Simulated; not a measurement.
# Phonon-limited resistivity of YbP (Fm-3m)

Question: is the lattice of YbP (Fm-3m) stable, and if so, what are its coupling constant and resistivity?

Method: DFT PBEsol, scalar-relativistic, plane waves, PAW.

**Measured values to reproduce.**

“Thermal Properties of Heavy Fermion Compound YbP” (2001, arxiv:cond-mat/0107085) reports for YbP, by adiabatic heat pulse calorimetry (stoichiometric single crystal, nuclear part subtracted): Sommerfeld coefficient γ (electronic specific heat coefficient in the antiferromagnetic state) 120 mJ/(mol K²).

## 1. Set-up

The structure is cubic, space group Fm-3m (No. 225). The conventional cell has a = 5.551 Å, b = 5.551 Å, c = 5.551 Å, α = 90.00°, β = 90.00°, γ = 90.00°. Yb has 6 P at 2.78 Å nearest. P has 6 Yb at 2.78 Å nearest. Farther neighbours are not listed.

## 2. Relaxing cell and atoms

Lattice constant and positions set the bands and the force constants, so the cell is relaxed first.

File input.yaml:

```yaml
crystal:
  lattice:
    - [0.0, 2.77575, 2.77575]
    - [2.77575, 0.0, 2.77575]
    - [2.77575, 2.77575, 0.0]
  atoms:
    - { symbol: Yb, position: [0.5, 0.5, 0.5] }
    - { symbol: P, position: [0.0, 0.0, 0.0] }
kpoints:
  mp_grid: { grid: [10, 10, 10] }
hamiltonian:
  xc: pbesol
scf:
  occupations: { method: gaussian, width: 0.1 }
output:
  forces: true
  stress: true
  eigenvalues: true
relax:
  adjacent_minimum: "off"
  f_tol: 0.005
  max_steps: 80
  cell: { stress_tol: 0.05 }
```

Launch:

```
> dft run input.yaml --threads 4 --pin off --max-ram 10240MiB --backend cpu --events-out ev --progress --plain --runs-dir out
```

Numbers of over 12 decimals in the logs are rounded to 6 here.

The program printed:

```text
Engine: dft, aarch64-unknown-linux-gnu
Pseudopotentials: kind: paw
Pseudopotential: Yb, paw, valence charge 24, recommended cutoff 420 eV (normal), Yb.paw
Pseudopotential: P, paw, valence charge 5, recommended cutoff 420 eV (normal), P.paw
Functional definition: PBEsol
  exchange = pbesol_x
  correlation = pbesol_c
Crystal: 2 atoms, lattice volume = 42.773 Å³
Basis set: ecut = 420 eV, 869 PW (Γ), exchange–correlation on 54×54×54 points (8 copies of the dense FFT grid, shifted against one another)
Bands: 19, of which v1, the nominal top of the filled ones, is band 15 counted from 1 (14 counted from 0)
Symmetry: 48 space group operations
Space group: Fm-3m (ITA 225), of the structure as read, at distance tolerance 3.5e-5 Å
k-points: 47 of 1000
Non-local potential: Yb, projectors of the file, l = 0: 3, l = 1: 2, l = 2: 2, l = 3: 3
Non-local potential: P, projectors of the file, l = 0: 2, l = 1: 2, l = 2: 2
PAW form: soft (Blöchl's): semilocal exchange-correlation on the pseudo side does not see the compensation charge
PAW frozen core: Yb, regenerated for the run's functional, and the local potential with it (the file was generated under x = pbe(κ = 0.804, μ = 0.219515), c = pbe(β = 0.066725))
PAW frozen core: P, regenerated for the run's functional, and the local potential with it (the file was generated under x = pbe(κ = 0.804, μ = 0.219515), c = pbe(β = 0.066725))
PAW one-centre angular grid: Yb, 590 points (default); XC on 64 Gauss nodes
PAW one-centre angular grid: P, 110 points (default); XC on 64 Gauss nodes
Initial density: superposition of atomic densities (neutral atoms: chi_scale 0, normalization atom), corrected by the library's trained network
Initial wavefunctions: pseudopotential atomic-orbital guess
Functional: x = pbesol(κ = 0.804, μ = 0.123457), c = pbesol(β = 0.046)
SCF iter   1: F=—  HF=-14419.053411 eV  |F-HF|=—  |Δ(HF+E_count)|=         —  Δρ=9.49e-3  dr2=5.28e-2  ethr=1.77e-3  ⟨swp⟩=5.6  Hψ=4297  notcnv=0
preconditioner: auto → Kerker (q_TF=auto, 2.557 Å⁻¹)  [metal: Δε(μ)=0.035 eV  Ē_g=10.950 eV  σ=0.100 eV  W_gap=0.20  n_scr=14 (ndim 8)  ℏωp=29.5 eV  f_vac=0.000  D(μ)=2.83/eV (n_scr^D=26)]
SCF iter   2: F=—  HF=-14419.046905 eV  |F-HF|=—  |Δ(HF+E_count)|=   6.51e-3  Δρ=5.87e-3  dr2=2.06e-2  ethr=1.82e-4  ⟨swp⟩=2.1  Hψ=1807  notcnv=0
SCF iter   3: F=—  HF=-14419.044012 eV  |F-HF|=—  |Δ(HF+E_count)|=   2.89e-3  Δρ=1.22e-3  dr2=5.87e-4  ethr=7.11e-5  ⟨swp⟩=1.6  Hψ=992  notcnv=0
SCF iter   4: F=—  HF=-14419.044076 eV  |F-HF|=—  |Δ(HF+E_count)|=   6.40e-5  Δρ=3.98e-4  dr2=4.99e-5  ethr=2.02e-6  ⟨swp⟩=2.1  Hψ=1380  notcnv=0
SCF iter   5: F=—  HF=-14419.044064 eV  |F-HF|=—  |Δ(HF+E_count)|=   1.22e-5  Δρ=1.45e-4  dr2=1.50e-5  ethr=1.72e-7  ⟨swp⟩=2.0  Hψ=1541  notcnv=0
SCF iter   6: F=—  HF=-14419.044064 eV  |F-HF|=—  |Δ(HF+E_count)|=   5.13e-7  Δρ=2.10e-5  dr2=1.53e-7  ethr=5.16e-8  ⟨swp⟩=2.3  Hψ=1366  notcnv=0
SCF iter   7: F=—  HF=-14419.044064 eV  |F-HF|=—  |Δ(HF+E_count)|=   2.71e-8  Δρ=7.75e-6  dr2=2.60e-8  ethr=3.45e-10  ⟨swp⟩=8.3  Hψ=5280  notcnv=0
SCF iter   8: F=-14419.044064 eV  HF=-14419.044064 eV  |F-HF|=1.46e-8  |Δ(HF+E_count)|=   4.99e-8  Δρ=2.37e-6  dr2=3.83e-9  ethr=8.97e-11  ⟨swp⟩=5.8  Hψ=3912  notcnv=0
SCF 1 converged in 8 iterations: F = -14419.044064 eV  dr2 = 3.83e-9
  greatest PAW one-centre occupation: 0.997 electrons in one spin orbital (limit 2), on the Yb atom at site 0 (counted from 0), in its partial waves of l = 0
relax step   1: F+E_penalty+E_count = -14419.04406403 eV  Δ(F+E_penalty+E_count) = +0.000e0 eV  max|allowed force component| = 2.900e-28 eV/Å  Δτ_max = 0.0000 Å  P = -1.376 GPa  Ω = 42.773 Å³  (8 SCF iters, dr2 threshold 1.00e-7 eV, accepted)
Crystal: 2 atoms, lattice volume = 41.426 Å³
Initial density: handed on by an earlier stage of this run
Initial wavefunctions: those handed on with the density
iter 1 solved again at ethr=2.96e-4 eV; its pass at ethr=3.10e-3 eV (dr2=8.59e-2 eV) is discarded
SCF iter   1: F=—  HF=-14419.054937 eV  |F-HF|=—  |Δ(HF+E_count)|=         —  Δρ=1.54e-2  dr2=8.62e-2  ethr=2.96e-4  ⟨swp⟩=1.6  Hψ=5569  notcnv=0
preconditioner: auto → Kerker (q_TF=auto, 2.571 Å⁻¹)  [metal: Δε(μ)=0.050 eV  Ē_g=10.934 eV  σ=0.100 eV  W_gap=0.27  n_scr=14 (ndim 8)  ℏωp=30.0 eV  f_vac=0.000  D(μ)=3.68/eV (n_scr^D=58)]
SCF iter   2: F=—  HF=-14419.048179 eV  |F-HF|=—  |Δ(HF+E_count)|=   6.76e-3  Δρ=6.47e-3  dr2=1.64e-2  ethr=2.96e-4  ⟨swp⟩=1.9  Hψ=1049  notcnv=0
SCF iter   3: F=—  HF=-14419.046779 eV  |F-HF|=—  |Δ(HF+E_count)|=   1.40e-3  Δρ=2.88e-3  dr2=3.66e-3  ethr=5.64e-5  ⟨swp⟩=1.6  Hψ=1058  notcnv=0
SCF iter   4: F=—  HF=-14419.046354 eV  |F-HF|=—  |Δ(HF+E_count)|=   4.25e-4  Δρ=2.36e-4  dr2=4.33e-5  ethr=1.26e-5  ⟨swp⟩=1.6  Hψ=1051  notcnv=0
SCF iter   5: F=—  HF=-14419.046388 eV  |F-HF|=—  |Δ(HF+E_count)|=   3.35e-5  Δρ=6.36e-5  dr2=9.14e-7  ethr=1.49e-7  ⟨swp⟩=2.1  Hψ=1568  notcnv=0
SCF iter   6: F=—  HF=-14419.046384 eV  |F-HF|=—  |Δ(HF+E_count)|=   4.27e-6  Δρ=2.92e-5  dr2=3.98e-7  ethr=6.90e-10  ⟨swp⟩=8.8  Hψ=5660  notcnv=0
SCF iter   7: F=-14419.046383 eV  HF=-14419.046384 eV  |F-HF|=7.46e-8  |Δ(HF+E_count)|=   6.14e-9  Δρ=3.02e-6  dr2=3.44e-9  ethr=6.90e-10  ⟨swp⟩=5.2  Hψ=3766  notcnv=0
SCF 2 converged in 7 iterations: F = -14419.046383 eV  dr2 = 3.44e-9
relax step   2: F+E_penalty+E_count = -14419.04638344 eV  Δ(F+E_penalty+E_count) = -2.319e-3 eV  max|allowed force component| = 2.551e-29 eV/Å  Δτ_max = 0.0000 Å  P = +0.928 GPa  Ω = 41.426 Å³  energy of the carried Pulay correction = +1.817e-4 eV  (7 SCF iters, dr2 threshold 2.00e-7 eV, accepted)
Crystal: 2 atoms, lattice volume = 41.958 Å³
iter 1 solved again at ethr=5.81e-5 eV; its pass at ethr=3.10e-3 eV (dr2=1.68e-2 eV) is discarded
SCF iter   1: F=—  HF=-14419.049201 eV  |F-HF|=—  |Δ(HF+E_count)|=         —  Δρ=6.26e-3  dr2=1.47e-2  ethr=5.81e-5  ⟨swp⟩=2.0  Hψ=4948  notcnv=0
preconditioner: auto → Kerker (q_TF=auto, 2.565 Å⁻¹)  [metal: Δε(μ)=0.044 eV  Ē_g=11.004 eV  σ=0.100 eV  W_gap=0.24  n_scr=14 (ndim 8)  ℏωp=29.8 eV  f_vac=0.000  D(μ)=2.91/eV (n_scr^D=26)]
SCF iter   2: F=—  HF=-14419.048099 eV  |F-HF|=—  |Δ(HF+E_count)|=   1.10e-3  Δρ=2.70e-3  dr2=2.92e-3  ethr=5.05e-5  ⟨swp⟩=1.0  Hψ=896  notcnv=0
SCF iter   3: F=—  HF=-14419.047826 eV  |F-HF|=—  |Δ(HF+E_count)|=   2.72e-4  Δρ=8.11e-4  dr2=3.18e-4  ethr=1.01e-5  ⟨swp⟩=1.2  Hψ=901  notcnv=0
SCF iter   4: F=—  HF=-14419.047789 eV  |F-HF|=—  |Δ(HF+E_count)|=   3.76e-5  Δρ=8.81e-5  dr2=5.34e-6  ethr=1.10e-6  ⟨swp⟩=2.0  Hψ=1350  notcnv=0
SCF iter   5: F=—  HF=-14419.047792 eV  |F-HF|=—  |Δ(HF+E_count)|=   2.90e-6  Δρ=1.95e-5  dr2=2.03e-7  ethr=1.84e-8  ⟨swp⟩=2.1  Hψ=1573  notcnv=0
SCF iter   6: F=-14419.047791 eV  HF=-14419.047791 eV  |F-HF|=2.61e-8  |Δ(HF+E_count)|=   8.30e-7  Δρ=7.24e-6  dr2=1.62e-8  ethr=6.90e-10  ⟨swp⟩=7.7  Hψ=5248  notcnv=0
SCF 3 converged in 6 iterations: F = -14419.047791 eV  dr2 = 1.62e-8
relax step   3: F+E_penalty+E_count = -14419.04779094 eV  Δ(F+E_penalty+E_count) = -1.407e-3 eV  max|allowed force component| = 1.048e-29 eV/Å  Δτ_max = 0.0000 Å  P = -0.026 GPa  Ω = 41.958 Å³  energy of the carried Pulay correction = +1.092e-4 eV  (6 SCF iters, dr2 threshold 2.00e-7 eV, accepted)
Initial wavefunctions: pseudopotential atomic-orbital guess (no wavefunctions were taken with the density)
iter 1 solved again at ethr=1.53e-8 eV; its pass at ethr=3.10e-3 eV (dr2=4.44e-6 eV) is discarded
SCF iter   1: F=—  HF=-14419.047685 eV  |F-HF|=—  |Δ(HF+E_count)|=         —  Δρ=1.36e-5  dr2=2.40e-8  ethr=1.53e-8  ⟨swp⟩=5.6  Hψ=8572  notcnv=0
preconditioner: auto → Kerker (q_TF=auto, 2.565 Å⁻¹)  [metal: Δε(μ)=0.044 eV  Ē_g=10.974 eV  σ=0.100 eV  W_gap=0.24  n_scr=14 (ndim 8)  ℏωp=29.8 eV  f_vac=0.000  D(μ)=3.13/eV (n_scr^D=26)]
SCF iter   2: F=—  HF=-14419.047686 eV  |F-HF|=—  |Δ(HF+E_count)|=   7.11e-7  Δρ=9.56e-6  dr2=1.94e-8  ethr=8.28e-11  ⟨swp⟩=2.9  Hψ=1789  notcnv=0
SCF iter   3: F=—  HF=-14419.047686 eV  |F-HF|=—  |Δ(HF+E_count)|=   5.78e-9  Δρ=2.99e-6  dr2=2.73e-9  ethr=6.68e-11  ⟨swp⟩=2.4  Hψ=1411  notcnv=0
SCF iter   4: F=—  HF=-14419.047686 eV  |F-HF|=—  |Δ(HF+E_count)|=   1.66e-9  Δρ=8.19e-7  dr2=2.33e-10  ethr=9.42e-12  ⟨swp⟩=2.1  Hψ=1563  notcnv=0
SCF iter   5: F=—  HF=-14419.047686 eV  |F-HF|=—  |Δ(HF+E_count)|=    0.00e0  Δρ=2.24e-7  dr2=3.79e-11  ethr=1.00e-12  ⟨swp⟩=2.1  Hψ=1583  notcnv=0
SCF iter   6: F=-14419.047686 eV  HF=-14419.047686 eV  |F-HF|=1.46e-11  |Δ(HF+E_count)|=  3.64e-12  Δρ=8.78e-8  dr2=4.22e-12  ethr=1.00e-12  ⟨swp⟩=7.6  Hψ=5223  notcnv=0
SCF 4 converged in 6 iterations: F = -14419.047686 eV  dr2 = 4.22e-12
relax step   4: F+E_penalty+E_count = -14419.04768610 eV  Δ(F+E_penalty+E_count) = +1.048e-4 eV  max|allowed force component| = 3.479e-29 eV/Å  Δτ_max = 0.0000 Å  P = -0.029 GPa  Ω = 41.958 Å³  stress off target by 2.87e-2 GPa  SCF on the basis re-selected at this cell (its energy is not comparable with the rows above)  (6 SCF iters)
basis re-selected at this cell: Δ(F+E_penalty+E_count) = +1.048e-4 eV, ΔP = -0.003 GPa vs the last step (what re-selecting the basis moved, of the pressure what is left beyond the Pulay correction that the steps carried, after the strain that the cell walked since its last selection, with what the two solves' SCF thresholds leave and, on support functions, any second-order correction that the steps lacked; it is no m [...]
SCF converged after 6 iterations
Free energy (F): -14419.047686 eV
Harris-Foulkes:  -14419.047686 eV  (|F-HF|=1.46e-11)
Internal energy: -14419.032046 eV  (E = F + TS)
E sigma→0 (E₀):  -14419.039866 eV
Entropy (-TS):   -0.015640 eV (-7.820 meV/atom)
Fermi energy:    11.567766 eV
--- Per-component energies (eV) ---
  E_band       = 62.233364
  E_kinetic    = 437.073877
  E_local      = -6157.823037  (includes V_loc(G=0)·N_el)
  E_nonlocal   = 564.186060
  E_hartree    = 2680.640103
  E_xc         = -229.101956
  E_vxc        = -271.367756  (∫ρ·V_xc dr)
  E_paw        = -7777.166721  (= ΣΔE_a)
  E_vpaw       = 128.884188  (= ΣTr[D̂ρ^β])
  E_aug_tail   = 0.000005  (compensation charges beyond the density's cutoff)
  E_ewald      = -3938.015667
  E_core_change = 1.175290  (= ΣΔE_core)
  E_smearing   = -0.015640  (= −TS)
  E_closure    = -0.000000  (closes the sum)
  Σ components = -14419.047686   (vs F -14419.047686, Δ=0.00e0)
--- Forces (eV/Å), atoms counted from 1 ---
  atom   1  Yb     0.00000000    -0.00000000    -0.00000000
  atom   2  P      0.00000000    -0.00000000     0.00000000
  max |Σ_I F_I| component: 6.93e-29 eV/Å
--- Stress (GPa, compression-positive) ---
       -0.028711      -0.000000      -0.000000
       -0.000000      -0.028711      -0.000000
       -0.000000      -0.000000      -0.028711
  P = ⅓ Tr σ = -0.0287 GPa (-0.287 kbar)
--- Band table (eV; the first three rows and the last of 47) ---
  k-point 0: bands = [... 11 lower, 11.2455, 13.1054, 13.1054, 13.1054, 14.3141, 14.3141, 14.3141, 15.2831]
  k-point 1: bands = [... 11 lower, 11.2458, 12.2939, 12.5868, 12.5868, 14.5822, 14.5822, 14.6425, 15.9587]
  k-point 2: bands = [... 11 lower, 11.2466, 11.4898, 11.8606, 11.8606, 14.9121, 15.1675, 15.1675, 17.3588]
  k-point 46: bands = [... 11 lower, 11.1836, 11.1963, 11.2792, 11.3690, 14.9723, 16.5113, 16.8532, 18.8318]
--- Relaxed structure (3 steps of the walk, 3 accepted, 1 SCFs on fresh bases) ---
  F+E_penalty+E_count = -14419.04768610 eV   max|allowed force component| = 3.479e-29 eV/Å   (the final SCF, on the basis selected at the relaxed cell)
  cell:  # Å, volume = 41.9581 Å³
    - [0, 2.758006, 2.758006]
    - [2.758006, 0, 2.758006]
    - [2.758006, 2.758006, 0]
  atoms:
    - { symbol: Yb, position: [0.5, 0.5, 0.5] }
    - { symbol: P, position: [0, 0, 0] }
```

Run time: 3.6 s. Hardware: 4 threads of Arm Neoverse V1, shared host; peak memory 0.37 GiB; 12 s of CPU time.

Relaxation path:

```
step  energy less that of the first step (eV)  largest force component (eV/Å)  pressure (GPa)  volume (Å³)
   1                                   0.0000                          0.0000           -1.38        42.77
   2                                  -0.0023                          0.0000            0.93        41.43
   3                                  -0.0037                          0.0000           -0.03        41.96
  4*                                  -0.0036                          0.0000           -0.03        41.96
```

Relaxation steps marked * repeat the geometry before them on a plane-wave basis chosen anew for their cell, so energy and pressure can jump there.

The run keeps the 48 symmetry operations that it works with, so distortions that break them were not tested.

```
conventional cell, symmetrised  before  after  change
                         a (Å)   5.551  5.516  -0.6 %
                         b (Å)   5.551  5.516  -0.6 %
                         c (Å)   5.551  5.516  -0.6 %
              volume (Å³/atom)   21.39  20.98  -1.9 %
```

Final coordinates:

```
Yb P
1.0
     0.00000    2.75801    2.75801
     2.75801    0.00000    2.75801
     2.75801    2.75801    0.00000
Yb P
1 1
Direct
  0.50000 0.50000 0.50000
  0.00000 0.00000 0.00000
```

Numbers from this step:

| Quantity | Value |
| --- | --- |
| pressure | -0.02871 GPa |
| volume per atom | 20.98 Å³ |
| metallic on mesh | yes |
| gap on the k-mesh | 0 eV |

The largest force is now zero by symmetry and the largest stress component 0.029 GPa, small enough for phonons.

(Continued in part 2 of 3.)

[Logs are printed without paths, hosts, clocks, repeated set-up lines and the standing remarks that a program may print on its own settings, such as how far it seeks lower states.]

[Hosts, paths, dates, database ids (printed as entryN), source tags and the programs' standing remarks are cut or masked in the printed files.]
